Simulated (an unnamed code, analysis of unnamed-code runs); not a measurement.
# V_Se-H2 in monolayer InSe: energy, spin and levels, part 3 of 3

We look for the structure, spin, formation energy and gap states of neutral V_Se-H2 in monolayer InSe. Model: a cell of 36 host atoms with 1 Se taken out and 2 H put in.

unnamed code; plane-wave PAW DFT, LDA; supercells relaxed in a periodic cell with vacuum, the primitive cell and the final single points with the Coulomb interaction cut along the normal.

So far, gap on the k-mesh (eV): step 4 (band edges against the vacuum level) 1.68.

## 6. Energies and states on the vacuum scale

Level of this step: plane-wave PAW DFT, LDA, Coulomb cut-off along the normal; single point of a defect in a monolayer on the structure relaxed with LDA (unnamed code).

Single points with the cut-off give energies without the images along the normal, and levels against the vacuum; the images in the plane remain.

The cell differs from the one that the last finished run ended in (c 19.000 → 37.000 Å).

Contents of q0.point.lda/input.yaml:

```yaml
crystal:
  lattice:
    - [11.85480891, 8.5e-07, 0.0]
    - [-5.92740519, 10.26656525, 0.0]
    - [0.0, 0.0, 37.0]
  atoms:
    - { symbol: In, position: [-0.00135526, -0.00495374, 0.53852855] }
    - { symbol: In, position: [-0.00297231, -0.00681683, 0.4643945] }
[... 14 atom lines left out ...]
    - { symbol: In, position: [0.3247451, 0.34297625, 0.53523585] }
[... 10 atom lines left out ...]
    - { symbol: In, position: [0.68522139, 0.34294866, 0.53534798] }
[... 3 atom lines left out ...]
    - { symbol: In, position: [0.65202919, 0.63736997, 0.53773875] }
[... 1 atom line left out ...]
    - { symbol: Se, position: [0.88120934, 0.7685891, 0.57182006] }
[... 1 atom line left out ...]
    - { symbol: H, position: [0.65998296, 0.47472808, 0.55113246] }
    - { symbol: H, position: [0.48183533, 0.47555886, 0.55086165] }
  periodic: [true, true, false]
basis:
  ecutwfc: 420
  xc_grid: 2
hamiltonian:
  xc: lda
kpoints:
  mp_grid: { grid: [2, 2, 1] }
scf:
  occupations: { method: fixed }
  max_iter: 80
output:
  forces: true
  eigenvalues: true
  eigenstates: { localisation: true }
  populations: true
  band_densities: [{ bands: [v1, v1] }, { bands: [c1, c1] }]
  dos: { e_range: [-4, 4], de: 0.05, method: smearing }
  write_density: true
  write_potential: true
  volumetric_format: npy
checkpoint:
  write: "../q0.point.lda.run"
  compress: false
  write_wavefunctions: false
  write_every: 100000
```

Command:

```
$ dft run input.yaml --threads 4 --pin off --max-ram 10362MiB --backend cpu --events-out ev --progress --plain --runs-dir out
```

Numbers of over 12 decimals in the logs are rounded to 6 here.

What it wrote:

```text
[...]
Crystal: 37 atoms, lattice volume = 4503.202 Å³
Basis set: ecut = 420 eV, 88083 PW (Γ), exchange–correlation on 160×160×500 points (8 copies of the dense FFT grid, shifted against one another)
Bands: 305, of which v1, the nominal top of the filled ones, is band 254 counted from 1 (253 counted from 0)
Symmetry: 1 space group operations
[...]
k-points: 4
[...]
SCF iter   1: F=—  HF=-189789.157151 eV  |F-HF|=—  |Δ(HF+E_count)|=         —  Δρ=3.45e-3  dr2=6.93e-1  ethr=1.77e-3  ⟨swp⟩=6.8  Hψ=4378  notcnv=0  defer=193
[...]
SCF iter  11: F=-189788.985012 eV  HF=-189788.985012 eV  |F-HF|=3.26e-9  |Δ(HF+E_count)|=   1.58e-8  Δρ=3.30e-7  dr2=1.12e-8  ethr=1.97e-11  ⟨swp⟩=34.8  Hψ=14375  notcnv=0
SCF 1 converged in 11 iterations: F = -189788.985012 eV  dr2 = 1.12e-8
[...]
SCF converged after 11 iterations
the last check of whether an eigenvalue changes by more than its tolerance under the output density was not made (no_room)
Free energy (F): -189788.985012 eV
[...]
Internal energy: -189788.985012 eV  (E = F + TS)
E sigma→0 (E₀):  -189788.985012 eV
Fermi energy:    -6.087513 eV
[...]
--- Forces (eV/Å), atoms counted from 1 ---
  atom   1  In    -0.00053578    -0.00373139    -0.00299804
  atom   2  In    -0.00035389    -0.00023372    -0.00558308
  atom   3  Se     0.00191832     0.00963916     0.00253826
  [... 3 atoms left out ...]
  atom   7  Se     0.00893696    -0.00270094     0.00392821
  [... 7 atoms left out ...]
  atom  15  Se    -0.00315956     0.00577272     0.00696197
  [... 1 atom left out ...]
  atom  17  In     0.00242596    -0.01211100     0.00870602
  [... 4 atoms left out ...]
  atom  22  Se     0.00091321     0.00322172     0.00054617
  [... 5 atoms left out ...]
  atom  28  In    -0.00119916    -0.00442559     0.00118310
  [... 3 atoms left out ...]
  atom  32  In     0.00903444    -0.01683656     0.00260506
  [... 1 atom left out ...]
  atom  34  Se     0.00240655     0.00493585    -0.00497316
  [... 1 atom left out ...]
  atom  36  H     -0.00650674     0.01401036    -0.00206239
  atom  37  H      0.00932748     0.01030771     0.00254844
  max |Σ_I F_I| component: 4.12e-5 eV/Å
--- Band table (eV) ---
[...]
[... further k-points left out ...]
  ° read free of the cell's end (the report's vacuum.weakly_bound_levels)
--- Löwdin populations: 37 sites ---
  site symbol       q [e]
     0     In     12.7669
     1     In     12.7808
     2     Se     16.1668
  [... 3 atoms left out ...]
     6     Se     16.1580
  [... 7 atoms left out ...]
    14     Se     16.1666
  [... 1 atom left out ...]
    16     In     12.7700
  [... 4 atoms left out ...]
    21     Se     16.1777
  [... 5 atoms left out ...]
    27     In     12.7719
  [... 3 atoms left out ...]
    31     In     12.7223
  [... 1 atom left out ...]
    33     Se     16.1780
  [... 1 atom left out ...]
    35      H      1.1191
    36      H      1.1195
  spilling = 0.002125 (of n_electrons = 508.000000)
--- Band densities, each state counted as filled ---
  window                                       electrons  max residual (eV)  cut levels
  bands: [v1, v1]                               2.000000             3.4e-9           0
  bands: [c1, c1]                               2.000000             4.5e-4           0
```

It took 2.5 min on 4 threads of Intel Xeon Platinum 8488C (Sapphire Rapids), shared host; peak memory 7.9 GiB; 9.4 min of CPU time.

With the cut-off the largest force on the relaxed structure is 0.019 eV/Å, so the structure stays at rest.

From eigenstates.tsv, first k-point; energies on the run's zero. The participation number counts the atoms that a state is spread over, of 37; bands count from 0.

```tsv
spin	band	energy (eV)	occupation	participation	largest share on	share
both	248	-6.503	2.00	15.3	Se19	0.10
both	249	-6.486	2.00	20.4	Se12	0.11
both	250	-6.479	2.00	20.0	Se34	0.08
both	251	-6.460	2.00	26.4	Se11	0.06
both	252	-6.225	2.00	26.9	Se27	0.06
both	253	-6.088	2.00	17.3	H37	0.09
both	254	-4.382	0.00	33.2	Se11	0.05
both	255	-4.127	0.00	18.6	In32	0.13
both	256	-3.777	0.00	31.6	In33	0.05
both	257	-3.745	0.00	23.8	In5	0.09
both	258	-3.686	0.00	20.5	In21	0.09
```

Under LDA at the first k-point of a 2×2×1 Γ-centred mesh, the highest filled state is spread over 17 of 37 atoms, and the lowest empty one, 1.71 eV above it, is spread over 33 of 37 atoms.

Löwdin populations of the atoms near the centre, and their excess over far atoms of the same element, which can also hold differences between inequivalent host sites (the log counts sites from 0):

```tsv
atom	distance from the centre (Å)	electrons	excess
H36	1.34	1.119	-
H37	1.35	1.120	-
In32	2.35	12.722	-0.054
In17	2.73	12.770	-0.006
In28	2.73	12.772	-0.005
Se34	3.85	16.178	0.018
Se22	3.85	16.178	0.017
Se3	3.85	16.167	0.006
```

Smooth density of the highest filled band in the ca plane at fractional y = 0.444, through the centre, with atoms of Se and H within 0.45 Å of it.

Values in units of 1e-2 Å⁻³, 13 rows by 16 columns, each cell a mean:
```
0.0 0.3 0.9 0.2 0.1 0.0 0.1 1.4 1.1 0.1 0.0 0.0 0.0 0.0 0.0 0.0
0.0 0.4 0.5 0.8 0.1 0.0 0.0 0.5 0.8 0.5 0.0 0.0 0.0 0.0 0.0 0.0
0.0 0.0 0.1 0.4 0.1 0.3 0.2 0.3 0.9 0.3 0.0 0.0 0.0 0.0 0.0 0.0
0.0 0.0 0.0 0.0 0.3 0.4 0.2 0.9 0.2 0.0 0.0 0.0 0.0 0.0 0.0 0.0
0.0 0.1 0.2 0.2 0.1 0.1 0.5 4.0 0.6 0.0 0.0 0.0 0.0 0.0 0.0 0.0
0.0 0.2 0.2 0.5 0.1 0.0 0.1 0.5 0.1 0.0 0.0 0.0 0.0 0.0 0.0 0.0
0.0 0.1 0.3 0.3 0.1 0.1 0.5 3.2 0.5 0.0 0.0 0.0 0.0 0.0 0.0 0.0
0.0 0.0 0.1 0.0 0.2 0.3 0.3 2.1 0.4 0.0 0.0 0.0 0.0 0.0 0.0 0.0
0.0 0.0 0.1 0.2 0.2 0.4 0.2 0.1 0.3 0.1 0.0 0.0 0.0 0.0 0.0 0.0
0.0 0.3 0.3 0.9 0.1 0.1 0.1 0.4 1.6 0.6 0.0 0.0 0.0 0.0 0.0 0.0
0.0 0.4 1.0 0.4 0.1 0.0 0.1 1.3 0.5 0.2 0.0 0.0 0.0 0.0 0.0 0.0
0.0 0.1 0.2 0.0 0.0 0.0 0.1 0.7 0.7 0.0 0.0 0.0 0.0 0.0 0.0 0.0
0.0 0.0 0.1 0.0 0.0 0.1 0.1 0.2 0.2 0.0 0.0 0.0 0.0 0.0 0.0 0.0
```
Columns run along c (16.0 Å, from fractional 0.36 to 0.79 of the cell), rows up along a (11.9 Å). Atoms in or near the plane, at fractional coordinates: Se at (0.57, 0.21), Se at (0.43, 0.22), Se at (0.43, 0.55), Se at (0.57, 0.90), Se at (0.43, 0.89), H at (0.55, 0.66), H at (0.55, 0.48).

Smooth density of the lowest empty band in the ca plane at fractional y = 0.444, through the centre, with atoms of Se and H within 0.45 Å of it.

Ten even steps from '0' (-0.57 × 1e-2 Å⁻³) to '9' (1.63 × 1e-2 Å⁻³), each cell a mean:
```
22223444333222222223455432222222222222222222
22233554475322222223563332222222222222222222
22233440098422222223550233222222222222222222
22223333686322222223344443322222222222222222
22222223333223322222223333222222222222222222
22222222222333322334433222222222222222222222
22222222333333223467753322222222222222222222
22222222223332223568864322222222222222222222
22222222333222233456653222222222222222222222
22222223454322233333332222222222222222222222
22222231176322223333222222222222222222222222
22222223454322233333332222222222222222222222
22222222232222233456753222222222222222222222
22222222223332223578864322222222222222222222
22222222333333223467753322222222222222222222
22222222222333322334433222222222222222222222
22222223443223322222233333222222222222222222
22223333696322222223344443322222222222222222
22233440098422222223550133222222222222222222
22233554465322222223564332222222222222222222
22223343332222222222355432222222222222222222
22222333222332222222333322222222222222222222
22222223333333222222222222222222222222222222
22222333222232222222333322222222222222222222
```
Columns run along c (16.0 Å, from fractional 0.36 to 0.79 of the cell), rows up along a (11.9 Å). Atoms in or near the plane, at fractional coordinates: Se at (0.57, 0.21), Se at (0.43, 0.22), Se at (0.43, 0.55), Se at (0.57, 0.90), Se at (0.43, 0.89), H at (0.55, 0.66), H at (0.55, 0.48).

Valence density in the ca plane at fractional y = 0.444, through the centre, with atoms of Se and H within 0.45 Å of it. It is the smooth field of the valence electrons, not physical close to the nuclei.

Ten steps, logarithmic in the rise over the least value, from '0' (0 e/Å³) to '9' (28 e/Å³), each cell a mean:
```
00000122221100000001123321000000000000000000
00000247742100000001258742000000000000000000
00001269962100000001369952100000000000000000
00000246642100000001235531000000000000000000
00000012211100000011111110000000000000000000
00000000011100000111110000000000000000000000
00000000001110000112110000000000000000000000
00000000111100000112210000000000000000000000
00000112221100000012220000000000000000000000
00000246642100000001110000000000000000000000
00001269962100000000000000000000000000000000
00000246642100000001110000000000000000000000
00000012211000000012220000000000000000000000
00000000111100000112210000000000000000000000
00000000001110000111110000000000000000000000
00000000111100000111110000000000000000000000
00000112221100000011112110000000000000000000
00000246642100000001235531000000000000000000
00001269962100000001369952100000000000000000
00000247742100000001258742000000000000000000
00000112221100000001122211000000000000000000
00000000111100000001111100000000000000000000
00000000001110000011100000000000000000000000
00000000111100000011111100000000000000000000
```
Columns run along c (16.0 Å, from fractional 0.36 to 0.79 of the cell), rows up along a (11.9 Å). Atoms in or near the plane, at fractional coordinates: Se at (0.57, 0.21), Se at (0.43, 0.22), Se at (0.43, 0.55), Se at (0.57, 0.90), Se at (0.43, 0.89), H at (0.55, 0.66), H at (0.55, 0.48).

Formation energy from total energies, with Se (trigonal (grey) selenium) and H (H2 molecule) as references:

```tsv
total moment (μB)	formation energy (eV)
0	2.11
2	3.08
```

At the limits that the elements set: 1.23 eV (In-rich) and 2.11 eV (Se-rich); other compounds of these elements are not counted.

## 7. Summary of results

| Item | Value |
| --- | --- |
| valence top of the perfect sheet below vacuum | 6.19 eV |
| gap of the perfect sheet (LDA) | 1.67 eV |
| largest displacement, common shift taken out | 0.87 Å |
| atoms nearest to the centre | H 1.34, H 1.35, In 2.35, In 2.73, In 2.73, Se 3.85, Se 3.85, Se 3.85, Se 3.86 Å |
| formation energy, elements as references (LDA) | 2.11 eV |
| moment of the lowest state among those obtained | 0 μB |
| levels over 0.1 eV inside the gap, on about a quarter of the atoms or fewer | 0 |

In words: Under LDA the neutral defect costs 2.11 eV against the perfect sheet and the elements' reference phases, lowest with the moment held at 0 μB; the state with 2 μB lies 0.98 eV higher. The two ended in unlike structures (atoms up to 2.6 Å apart), and neither moment was tried on the other's structure, so this difference is not that of the spin alone. At the first k-point no level inside the gap and clear of its edges is confined to about a quarter of the atoms or fewer. Keep in mind: the images lie 11.9 Å apart in the plane; semilocal functionals make the gap too small and spread bound carriers; Kohn–Sham levels are not transition levels, and excitons, strong in sheets, are left out; a free-standing sheet, no substrate.

[Logs are printed without paths, hosts, clocks, repeated set-up lines and the standing remarks that a program may print on its own settings, such as how far it seeks lower states.]

[Hosts, paths, dates, database ids (printed as entryN), source tags and the programs' standing remarks are cut or masked in the printed files.]

[Maps of the electrostatic potential energy from the unnamed code leave out the sawtooth potential of an applied field or a dipole correction, so their vacuum need not be flat.]
